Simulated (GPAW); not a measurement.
Computed results, one entry a study.

**Angle-resolved view of monolayer CdCl2**

The cell holds 3 atoms: 2 Cl and 1 Cd. Its edges and angles: a = 3.824 Å, b = 3.822 Å, c = 17.821 Å, α = 90.0°, β = 90.0°, γ = 89.9°. It derives from CdCl2. How the cell was made: sheets cut from a layered crystal; 1 sheet.; then relaxed. Regions: L1, 1 atom (1 Cl); L2, 1 atom (1 Cd); L3, 1 atom (1 Cl). Vacuum lies along c.

```
method                        : DFT, PBEsol, PAW datasets of GPAW, plane waves, scalar-relativistic
program                       : GPAW 26.7.0
settings of one run           : cutoff 420 eV, 8×8×1 k-mesh, Fermi-Dirac occupations, smearing width 0.02 eV, gpaw pw, DOS method Gaussian, spectral half width 0.15 eV, supercell matrix ([1, 0, 0], [0, 1, 0], [0, 0, 1]), weights of the smooth orbitals' Fourier coefficients, renormalised
cost                          : 3 runs, 2.5 min in all on 4 MPI ranks of Intel Xeon Platinum 8375C at 2.90GHz (Ice Lake), shared host (the runs of this entry)
notes                         : Spin–orbit coupling is left out, which matters for the heavy atoms here. The affinity uses the Kohn–Sham gap, which is too small, so the true affinity is lower and the true ionisation potential usually higher.
ionisation potential          : 7.84 eV
electron affinity (Kohn–Sham) : 4.19 eV
```

The valence top of monolayer CdCl2 lies 7.84 eV below the vacuum and the lowest empty level 4.19 eV. The gap on the path is direct at Γ.

[Logs are printed without paths, hosts, clocks, repeated set-up lines and the standing remarks that a program may print on its own settings, such as how far it seeks lower states.]

[Hosts, paths, dates, database ids (printed as entryN), source tags and the programs' standing remarks are cut or masked in the printed files.]

[Maps of the electrostatic potential energy from the unnamed code leave out the sawtooth potential of an applied field or a dipole correction, so their vacuum need not be flat; work functions include it.]
